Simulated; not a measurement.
# G0W0 on several functionals: RbCaH3 (Pm-3m)

How much of the starting functional survives in the G0W0 gap of RbCaH3 (Pm-3m)?

Calculated with an electronic-structure code; G0W0 on several functionals, plane waves, PAW.

In doubt: masses and optical values from hybrid runs of this build are listed as unsure (step 4), which bears on the screening that GW takes from such a start.

### Step 1. The structure

It takes space group Pm-3m (No. 221, cubic). The conventional cell has a = 4.547 Å, b = 4.547 Å, c = 4.547 Å, α = 90.00°, β = 90.00°, γ = 90.00°. Nearest to Rb lie 12 H at 3.22 Å. Nearest to Ca lie 6 H at 2.27 Å. Nearest to H lie 2 Ca at 2.27 Å and 8 H at 3.22 Å and 4 Rb at 3.22 Å. Farther neighbours are not listed.

The cell and positions come from the Crystallography Open Database and are kept as given unless a step says otherwise. The default PAW set here is soft_2. Its files were made with PBE.

### Step 2. G0W0 on LDA

G0W0 replaces the xc potential by the self-energy, built once from these orbitals. Only a window of levels is corrected, while the sums run over the empty bands that the input names.

This step: G0W0 on LDA, plane waves, PAW.

File input.yaml:

```yaml
crystal:
  lattice:
    - [4.547, 0.0, 0.0]
    - [0.0, 4.547, 0.0]
    - [0.0, 0.0, 4.547]
  atoms:
    - { symbol: Rb, position: [0.0, 0.0, 0.0] }
    - { symbol: Ca, position: [0.5, 0.5, 0.5] }
    - { symbol: H, position: [0.0, 0.5, 0.5] }
    - { symbol: H, position: [0.5, 0.0, 0.5] }
    - { symbol: H, position: [0.5, 0.5, 0.0] }
kpoints:
  mp_grid: { grid: [4, 4, 4] }
hamiltonian:
  xc: lda
scf:
  occupations: { method: fixed }
gw:
  n_empty_bands: 603
  ecut_chi: 200.0
  qp_bands: [v2, c2]
  qp_kpoints: band_edges
  screening: { model: contour_deformation }
```

The run is started by

```
$ dft run input.yaml --threads 3 --pin off --max-ram 64512MiB --backend cuda --events-out ev --progress --plain --runs-dir out --devices 1 --max-vram 24GiB  # rebuilt from the run's record
```

Numbers of over 12 decimals in the logs are rounded to 6 here.

What it wrote:

```text
GPUs: using 1 of 1 available (devices: 1).
Engine: dft, x86_64-unknown-linux-gnu
Pseudopotentials: kind: paw
Pseudopotential: Rb, paw, valence charge 9, recommended cutoff 420 eV (normal), Rb.paw
Pseudopotential: Ca, paw, valence charge 10, recommended cutoff 420 eV (normal), Ca.paw
Pseudopotential: H, paw, valence charge 1, recommended cutoff 420 eV (normal), H.paw
Functional definition: SPW92
  exchange = slater_x
  correlation = pw_c
device memory: the entry about to start is reckoned to put 0.6 GiB on a device that reports 72.7 GiB free (of which the cap on the GPU budget leaves the run 24.0 GiB)
GPU FFT provider: cuFFT
GPU libraries: cuBLAS 13.8.2, cuFFT 12.4.0, cuSOLVER 12.3.4
Crystal: 5 atoms, lattice volume = 94.010 Å³
Basis set: ecut = 420 eV, 1839 PW (Γ)
Bands: 16, of which v1, the nominal top of the filled ones, is band 11 counted from 1 (10 counted from 0)
Symmetry: 48 space group operations
Space group: Pm-3m (ITA 221), of the structure as read, at distance tolerance 4.5e-5 Å
k-points: 10 of 64
Non-local potential: Rb, projectors of the file, l = 0: 3, l = 1: 2, l = 2: 2
Non-local potential: Ca, projectors of the file, l = 0: 3, l = 1: 2, l = 2: 2
Non-local potential: H, projectors of the file, l = 0: 2, l = 1: 1
PAW form: soft (Blöchl's): semilocal exchange-correlation on the pseudo side does not see the compensation charge
PAW frozen core: Rb, regenerated for the run's functional, and the local potential with it (the file was generated under x = pbe(κ = 0.804, μ = 0.219515), c = pbe(β = 0.066725))
PAW frozen core: Ca, regenerated for the run's functional, and the local potential with it (the file was generated under x = pbe(κ = 0.804, μ = 0.219515), c = pbe(β = 0.066725))
PAW one-centre angular grid: Rb, 110 points (default); XC on 64 Gauss nodes
PAW one-centre angular grid: Ca, 110 points (default); XC on 64 Gauss nodes
PAW one-centre angular grid: H, 110 points (default); XC on 64 Gauss nodes
Initial density: superposition of atomic densities (neutral atoms: chi_scale 0, normalization atom), corrected by the library's trained network
Initial wavefunctions: pseudopotential atomic-orbital guess
GPU buffer pool allocated for 32768 grid points (all kernels)
GPU transforms: local potential and band sums: pruned to the plane-wave sphere, on 32×32×32
Functional: x = slater, c = lda
SCF iter   1: F=—  HF=-4992.321535 eV  |F-HF|=—  |Δ(HF+E_count)|=         —  Δρ=1.07e-2  dr2=9.73e-2  ethr=1.77e-3  ⟨swp⟩=4.8  Hψ=767  notcnv=0  defer=18
preconditioner: auto → Resta (q_TF=auto, 2.142 Å⁻¹)  ε∞=2.7  [insulator: Δε(μ)=2.760 eV  Ē_g=10.309 eV  n_scr=18 (ndim 8)  ℏωp=13.3 eV  f_vac=0.000  ε∞_Penn≈2.7]
SCF iter   2: F=—  HF=-4992.292584 eV  |F-HF|=—  |Δ(HF+E_count)|=   2.90e-2  Δρ=4.26e-3  dr2=1.60e-2  ethr=4.42e-4  ⟨swp⟩=1.7  Hψ=249  notcnv=0  defer=23
SCF iter   3: F=—  HF=-4992.287165 eV  |F-HF|=—  |Δ(HF+E_count)|=   5.42e-3  Δρ=4.45e-4  dr2=1.25e-4  ethr=7.28e-5  ⟨swp⟩=2.0  Hψ=205  notcnv=0  defer=24
SCF iter   4: F=—  HF=-4992.287196 eV  |F-HF|=—  |Δ(HF+E_count)|=   3.08e-5  Δρ=1.04e-4  dr2=5.35e-6  ethr=5.69e-7  ⟨swp⟩=2.1  Hψ=179  notcnv=0  defer=25
SCF iter   5: F=—  HF=-4992.287200 eV  |F-HF|=—  |Δ(HF+E_count)|=   3.73e-6  Δρ=1.54e-5  dr2=1.29e-7  ethr=2.43e-8  ⟨swp⟩=2.6  Hψ=253  notcnv=0  defer=12
SCF iter   6: F=-4992.287200 eV  HF=-4992.287200 eV  |F-HF|=1.22e-8  |Δ(HF+E_count)|=   7.19e-8  Δρ=5.26e-6  dr2=2.13e-8  ethr=4.55e-10  ⟨swp⟩=9.2  Hψ=902  notcnv=0
SCF 1 converged in 6 iterations: F = -4992.287200 eV  dr2 = 2.13e-8
  greatest PAW one-centre occupation: 0.996 electrons in one spin orbital (limit 2), on the Ca atom at site 1 (counted from 0), in its partial waves of l = 0
device memory: the entry about to start is reckoned to put 0.6 GiB on a device that reports 72.2 GiB free (of which the cap on the GPU budget leaves the run 24.0 GiB)
NSCF: frozen V_eff on 10 k-points, pencils in batches of 32, up to order 64
the band table was solved once the SCF had ended and its energy, with any forces and stress, was formed, with the checks that follow a solve (956 applications of the Hamiltonian). They found nothing against the state; the energy, forces and stress were not computed again (output.eigenvalues in the input reference)
device memory: the entry about to start is reckoned to put 4.7 GiB on a device that reports 72.0 GiB free (of which the cap on the GPU budget leaves the run 24.0 GiB)
NSCF: frozen V_eff on 10 k-points
G₀W₀ screening: q 1/10
[... further progress lines ...]
SCF converged after 6 iterations
Free energy (F): -4992.287200 eV
Harris-Foulkes:  -4992.287200 eV  (|F-HF|=1.22e-8)
Internal energy: -4992.287200 eV  (E = F + TS)
E sigma→0 (E₀):  -4992.287200 eV
Fermi energy:    1.816971 eV
--- Per-component energies (eV) ---
  E_band       = -263.939842
  E_kinetic    = 507.689671
  E_local      = -1423.442291  (includes V_loc(G=0)·N_el)
  E_nonlocal   = 247.905592
  E_hartree    = 425.430864
  E_xc         = -289.775704
  E_vxc        = -339.666003  (∫ρ·V_xc dr)
  E_paw        = -3340.979189  (= ΣΔE_a)
  E_vpaw       = -107.287916  (= ΣTr[D̂ρ^β])
  E_aug_tail   = -0.003221  (compensation charges beyond the density's cutoff)
  E_ewald      = -1119.667348
  E_core_change = 0.554425  (= ΣΔE_core)
  E_smearing   = -0.000000  (= −TS)
  E_closure    = 0.000000  (closes the sum)
  Σ components = -4992.287200   (vs F -4992.287200, Δ=0.00e0)
--- Band table (eV; the first three rows and the last of 10) ---
  k-point 0: bands = [... 7 lower, -7.4933, -0.9890, 1.4525, 1.4525, 7.7174, 7.7174, 7.7174, 9.0294, ... 1 higher]
  k-point 1: bands = [... 7 lower, -7.4869, -0.4996, 1.4548, 1.5698, 7.4469, 7.4469, 7.7243, 7.8558, ... 1 higher]
  k-point 2: bands = [... 7 lower, -7.4805, 0.3016, 1.0873, 1.6989, 7.2321, 7.2321, 7.5067, 7.8343, ... 1 higher]
  k-point 9: bands = [... 7 lower, -7.6194, 1.6198, 1.6198, 1.6198, 6.0406, 6.0406, 6.0406, 7.2907, ... 1 higher]
--- G₀W₀: contour deformation, 6 samples at zero and on the imaginary axis and 2 off it, 64 q-points, 603 empty bands' worth ---
  eigenvalues of the whole cell's RPA ε∞ on this k-mesh (on a slab, of 1 + 4πα/V) = 3.1244, 3.1244, 3.1244; static W/v taken at q = 0 is 0.320062
  bands read: the sum over 614 bands ends inside a degenerate multiplet in 3 slots, whose members it reads at an even weight; the widest, k=9: bands 613 to 615 (counted from 1) at 2/3 each
  gw.qp_kpoints: band_edges: 10 of 10 stored k-points solved, in 1 pass; an edge of the gap read off the rows below is read off those points alone
  `?` marks the rows in doubt; gw_qp.tsv's column doubts and the gw_qp event give each row's grounds
    ik  band        ε_KS         Σx   Σc(E_QP)       V_xc       Z   E_QP_lin       E_QP  E_QP is
     0    10      1.4525   -14.1667     2.0495   -10.7407  0.7454     0.0269     0.0760  root
     0    11      1.4525   -14.1667     2.0495   -10.7407  0.7454     0.0269     0.0760  root
     0    12      7.7174    -6.5458    -5.6405   -14.1014  0.7529     9.7541     9.6325  root ?
     0    13      7.7174    -6.5458    -5.6405   -14.1014  0.7529     9.7541     9.6325  root ?
     1    10      1.4548   -14.2392     2.0765   -10.7369  0.7483    -0.0235     0.0289  root
     1    11      1.5698   -14.2728     2.0124   -10.8811  0.7465     0.1429     0.1905  root
     1    12      7.4469    -6.2969    -5.4302   -13.5574  0.7580     9.3836     9.2772  root ?
     1    13      7.4469    -6.2969    -5.4302   -13.5574  0.7580     9.3836     9.2772  root ?
     2    10      1.0873   -13.6856     2.1373   -10.1025  0.7498    -0.4165    -0.3585  root
     2    11      1.6989   -14.4217     1.9821   -11.0545  0.7472     0.2674     0.3137  root
     2    12      7.2321    -6.1722    -5.3036   -13.2542  0.7611     9.1091     9.0105  root
     2    13      7.2321    -6.1722    -5.3036   -13.2542  0.7611     9.1091     9.0105  root
     3    10      1.5400   -14.1947     2.0287   -10.7614  0.7479     0.0858     0.1354  root
     3    11      1.6280   -14.4263     2.0466   -10.9238  0.7508     0.1201     0.1721  root
     3    12      6.2196    -5.0304    -4.2151   -10.5051  0.7915     7.5126     7.4791  root
     3    13      7.1290    -5.7407    -5.0930   -12.5449  0.7699     8.9220     8.8401  root
     4    10      1.4115   -14.0123     2.0560   -10.4817  0.7539    -0.1187    -0.0631  root
     4    11      1.7003   -14.4277     2.0182   -10.9692  0.7499     0.2099     0.2600  root
     4    12      5.6564    -4.8689    -3.9741    -9.9998  0.7980     6.8380     6.8132  root
     4    13      6.9191    -5.6716    -4.9880   -12.3257  0.7724     8.6628     8.5852  root
     5    10      1.8170   -14.6590     2.0643   -11.0410  0.7561     0.2068     0.2633  root
     5    11      1.8170   -14.6590     2.0643   -11.0410  0.7561     0.2068     0.2633  root
     5    12      4.7497    -4.3211    -3.7387    -9.1626  0.8097     5.8720     5.8526  root
     5    13      6.6510    -5.3318    -4.7674   -11.6893  0.7804     8.3035     8.2410  root
     6    10      1.6371   -14.3534     2.0473   -10.8490  0.7504     0.1279     0.1800  root
     6    11      1.6371   -14.3534     2.0473   -10.8490  0.7504     0.1279     0.1800  root
     6    12      5.8908    -4.6524    -4.0553    -9.9084  0.7992     7.1190     7.0916  root
     6    13      6.6084    -5.3009    -4.6029   -11.3802  0.7822     8.1384     8.0848  root
[...]
8    10      1.7184   -14.4101     2.0899   -10.7751  0.7544     0.1156     0.1733  root
     8    11      1.7184   -14.4101     2.0899   -10.7751  0.7544     0.1156     0.1733  root
     8    12      5.3310    -4.7822    -3.9707    -9.9554  0.8017     6.5597     6.5334  root
     8    13      6.2960    -5.3747    -4.5003   -11.3258  0.7854     7.7951     7.7468  root
     9    10      1.6198   -14.1703     2.1171   -10.5170  0.7527     0.0245     0.0835  root
     9    11      1.6198   -14.1703     2.1171   -10.5170  0.7527     0.0245     0.0835  root
     9    12      6.0406    -5.5032    -4.3474   -11.2279  0.7881     7.4593     7.4180  root
     9    13      6.0406    -5.5032    -4.3474   -11.2279  0.7881     7.4593     7.4180  root
```

Elapsed: 13 s, on 1 × NVIDIA H100 80GB HBM3 (shared by 3 runs) with 3 threads of AMD EPYC 7R13 (Zen 3), shared host; peak memory 1.9 GiB; 21 s of CPU time.

This step gave:

| Item | Value |
| --- | --- |
| bands summed | 614 |
| RPA ε∞ on this mesh (eigenvalues) | 3.124, 3.124, 3.124 |
| plane waves in the screening matrix | 619 |
| q-points in the mesh | 64 |
| G0W0 gap on the mesh | 5.539 eV |
| k of the valence top | 0, 0, -0.5 |
| k of the conduction bottom | 0, -0.5, -0.5 |
| starting gap on the mesh | 2.933 eV |
| Z at the valence top | 0.7472 |
| Z at the conduction bottom | 0.8097 |
| least direct G0W0 gap on the computed points | 5.589 eV |

The gap on the mesh goes from 2.93 eV to 5.54 eV, a correction of +2.61 eV, though a band edge has moved to another state.

### Step 3. G0W0 on PBE

The same correction from a different start measures what one shot leaves open.

This step: G0W0 on PBE, plane waves, PAW.

input.yaml: that of step 2 with these lines changed.

```diff
@@ -14,3 +14,3 @@
 hamiltonian:
-  xc: lda
+  xc: pbe
 scf:
```

What it wrote:

```text
GPUs: using 1 of 1 available (devices: 1).
[...]
GPU FFT provider: cuFFT
GPU libraries: cuBLAS 13.8.2, cuFFT 12.4.0, cuSOLVER 12.3.4
Crystal: 5 atoms, lattice volume = 94.010 Å³
Basis set: ecut = 420 eV, 1839 PW (Γ)
Bands: 16, of which v1, the nominal top of the filled ones, is band 11 counted from 1 (10 counted from 0)
[... 1 set-up line as in the run before ...]
[...]
k-points: 10 of 64
[...]
GPU buffer pool allocated for 32768 grid points (all kernels)
[...]
SCF iter   1: F=—  HF=-5133.748724 eV  |F-HF|=—  |Δ(HF+E_count)|=         —  Δρ=9.19e-4  dr2=1.05e-3  ethr=1.77e-3  ⟨swp⟩=4.8  Hψ=767  notcnv=0  defer=21
[...]
SCF iter   6: F=-5133.749242 eV  HF=-5133.749242 eV  |F-HF|=1.27e-9  |Δ(HF+E_count)|=   3.85e-8  Δρ=6.22e-7  dr2=3.77e-10  ethr=5.76e-11  ⟨swp⟩=8.1  Hψ=973  notcnv=0
SCF 1 converged in 6 iterations: F = -5133.749242 eV  dr2 = 3.77e-10
[...]
NSCF: frozen V_eff on 10 k-points, pencils in batches of 32, up to order 64
[...]
NSCF: frozen V_eff on 10 k-points
G₀W₀ screening: q 1/10
[... further progress lines ...]
SCF converged after 6 iterations
Free energy (F): -5133.749242 eV
[...]
Internal energy: -5133.749242 eV  (E = F + TS)
E sigma→0 (E₀):  -5133.749242 eV
Fermi energy:    1.989825 eV
[...]
--- Band table (eV; the first three rows and the last of 10) ---
  k-point 0: bands = [... 7 lower, -7.3381, -0.6735, 1.6456, 1.6456, 8.1863, 8.1863, 8.1863, 9.5347, ... 1 higher]
  k-point 1: bands = [... 7 lower, -7.3321, -0.2051, 1.6529, 1.7527, 7.9183, 7.9183, 8.2032, 8.3208, ... 1 higher]
  k-point 2: bands = [... 7 lower, -7.3261, 0.5435, 1.3369, 1.8692, 7.7048, 7.7048, 7.9753, 8.2592, ... 1 higher]
  k-point 9: bands = [... 7 lower, -7.4556, 1.8078, 1.8078, 1.8078, 6.5215, 6.5215, 6.5215, 7.8656, ... 1 higher]
[...]
0    10      1.6456   -14.4736     2.0864   -10.8717  0.7540     0.0764     0.1301  root
     0    11      1.6456   -14.4736     2.0864   -10.8717  0.7540     0.0764     0.1301  root
     0    12      8.1863    -6.6449    -5.3995   -13.8425  0.7635    10.0763     9.9844  root
     0    13      8.1863    -6.6449    -5.3995   -13.8425  0.7635    10.0763     9.9844  root
     1    10      1.6529   -14.5259     2.1118   -10.8435  0.7567     0.0250     0.0824  root
     1    11      1.7527   -14.5780     2.0522   -11.0183  0.7548     0.1936     0.2451  root
     1    12      7.9183    -6.3700    -5.1986   -13.2742  0.7687     9.7026     9.6239  root
     1    13      7.9183    -6.3700    -5.1986   -13.2742  0.7687     9.7026     9.6239  root
[...]
9    10      1.8078   -14.4735     2.1500   -10.6545  0.7606     0.0758     0.1387  root
     9    11      1.8078   -14.4735     2.1500   -10.6545  0.7606     0.0758     0.1387  root
     9    12      6.5215    -5.4440    -4.1675   -10.7956  0.7979     7.7316     7.7057  root
     9    13      6.5215    -5.4440    -4.1675   -10.7956  0.7979     7.7316     7.7057  root
```

Run time: 18 s. Hardware: 1 × NVIDIA H100 80GB HBM3 (shared by 3 runs) with 3 threads; peak memory 1.9 GiB; 25 s of CPU time.

This step gave:

* bands summed: 614
* RPA ε∞ on this mesh (eigenvalues): 2.876, 2.876, 2.876
* plane waves in the screening matrix: 619
* q-points in the mesh: 64
* G0W0 gap on the mesh: 5.738 eV
* k of the valence top: 0, 0, -0.5
* k of the conduction bottom: 0, -0.5, -0.5
* starting gap on the mesh: 3.281 eV
* Z at the valence top: 0.7553
* Z at the conduction bottom: 0.8184
* least direct G0W0 gap on the computed points: 5.789 eV

Against the run with 4×4×4 mesh, 603 empty bands, screening to 200 eV on LDA, the gap moves by +0.20 eV, while the start moved by +0.35 eV.

### Step 4. G0W0 on HSE06

This step: G0W0 on HSE06, plane waves, PAW.

input.yaml: that of step 3 with these lines changed.

```diff
@@ -14,3 +14,3 @@
 hamiltonian:
-  xc: pbe
+  xc: hse06
 scf:
```

What it wrote:

```text
GPUs: using 1 of 1 available (devices: 1).
[...]
davidson cushion auto → on  (no smearing: the cushion is to keep the highest requested band from converging to the state above it; pin scf.eigensolver.cushion to override)
[...]
GPU FFT provider: cuFFT
GPU libraries: cuBLAS 13.8.2, cuFFT 12.4.0, cuSOLVER 12.3.4
Crystal: 5 atoms, lattice volume = 94.010 Å³
Basis set: ecut = 420 eV, 1839 PW (Γ)
[...]
1    12      8.7009    -4.8009    -3.5903    -9.0546  0.8312     9.3699     9.3644  root
     1    13      8.7855    -5.7656    -4.4357   -11.3786  0.8105     9.9845     9.9627  root
[...]
9    10      1.0090   -14.5554     1.7771   -11.4626  0.7975    -0.3309    -0.3066  root
     9    11      1.0090   -14.5554     1.7771   -11.4626  0.7975    -0.3309    -0.3066  root
     9    12      7.0660    -4.9492    -3.6484    -9.4298  0.8336     7.9061     7.8982  root
     9    13      7.0660    -4.9492    -3.6484    -9.4298  0.8336     7.9061     7.8982  root
[key lines of the parts left out:]
Free energy (F): -5137.282590 eV
Fermi energy:    1.195825 eV
```

Wall time 32 s (1 × NVIDIA H100 80GB HBM3 (shared by 3 runs) with 3 threads); peak memory 2 GiB; 39 s of CPU time.

This step gave:

* bands summed: 614
* RPA ε∞ on this mesh (eigenvalues): 2.495, 2.495, 2.495
* plane waves in the screening matrix: 619
* G0W0 gap on the mesh: 6.370 eV
* k of the valence top: 0, 0, -0.5
* k of the conduction bottom: 0, -0.5, -0.5
* starting gap on the mesh: 4.466 eV
* least direct G0W0 gap on the computed points: 6.414 eV

Against the run with 4×4×4 mesh, 603 empty bands, screening to 200 eV on PBE, the gap moves by +0.63 eV, while the start moved by +1.19 eV.

### Step 5. The starts together

All on the 4×4×4 mesh with 603 empty bands and screening to 200 eV. Times are wall times on 1 × NVIDIA H100 80GB HBM3 (shared by 3 runs) with 3 threads of AMD EPYC 7R13 (Zen 3), shared host, good to a factor of about two.

```
start  starting gap (eV)  shift (eV)  G0W0 gap (eV)  RPA ε∞ (harmonic mean)  Z (valence, conduction)  time
  LDA               2.93       +2.61           5.54                    3.12               0.75, 0.81  13 s
  PBE               3.28       +2.46           5.74                    2.88               0.76, 0.82  18 s
HSE06               4.47       +1.90           6.37                    2.50               0.79, 0.85  32 s
```

How the two edges are built up, in eV (the quasiparticle level is the starting level plus Σx plus Σc less Vxc):

```csv
run,edge,start,Σx,Σc,Vxc,Z,QP
LDA,valence top,1.70,-14.42,1.98,-11.05,0.75,0.31
LDA,conduction bottom,4.75,-4.32,-3.74,-9.16,0.81,5.85
PBE,valence top,1.87,-14.72,2.02,-11.20,0.76,0.37
PBE,conduction bottom,5.27,-4.26,-3.59,-8.70,0.82,6.11
HSE06,valence top,1.14,-14.70,1.68,-11.80,0.79,-0.07
HSE06,conduction bottom,5.66,-3.95,-3.26,-7.84,0.85,6.30
```

For a hybrid start, Vxc holds its share of exact exchange. Where G0W0 reorders the edges (LDA, PBE and HSE06), the two states listed lie further apart at the start than the starting gap.

### Step 6. What came out

```json
{"G0W0@LDA": "5.54 eV (start 2.93 eV)", "G0W0@PBE": "5.74 eV (start 3.28 eV)", "G0W0@HSE06": "6.37 eV (start 4.47 eV)", "known limits": "not at the basis limit; no spin-orbit coupling"}
```

What this shows: The starting gaps span 1.53 eV and the G0W0 gaps 0.83 eV. Between LDA and HSE06, 0.83 eV of the 1.53 eV survives, 54 %. HSE06 screens less than LDA (ε∞ 2.50 against 3.12). Of the 0.83 eV by which its G0W0 gap is higher, the correlation part gives +0.78 eV, and exchange with the one-particle terms, which follow the orbitals, +0.06 eV. The smallest correction, +1.90 eV, is on HSE06, the start nearest to reproducing itself. Bands and cutoff are finite, so the gap is not at the basis limit. The miss can reach some tenths of an eV and take either sign; the mesh is an error of its own. This is the ideal cubic cell; many perovskites, halides above all, are cubic only on average, and local tilts or off-centring can widen the gap. The many-body steps are scalar-relativistic: spin-orbit coupling is not in them.

[Paths, hosts, dates, memory and timing lines, banners, echoed tables and standing remarks are left out of the program output.]

[Logs are printed without paths, hosts, clocks, repeated set-up lines and the standing remarks that a program may print on its own settings, such as how far it seeks lower states.]

[Runs of the session that timed out or met a known fault of the program may be left out.]

[Cells called generated may have been cut or substituted from an entry of the Crystallography Open Database or the Materials Project.]

[Hosts, paths, dates, database ids (printed as entryN), source tags and the programs' standing remarks are cut or masked in the printed files.]
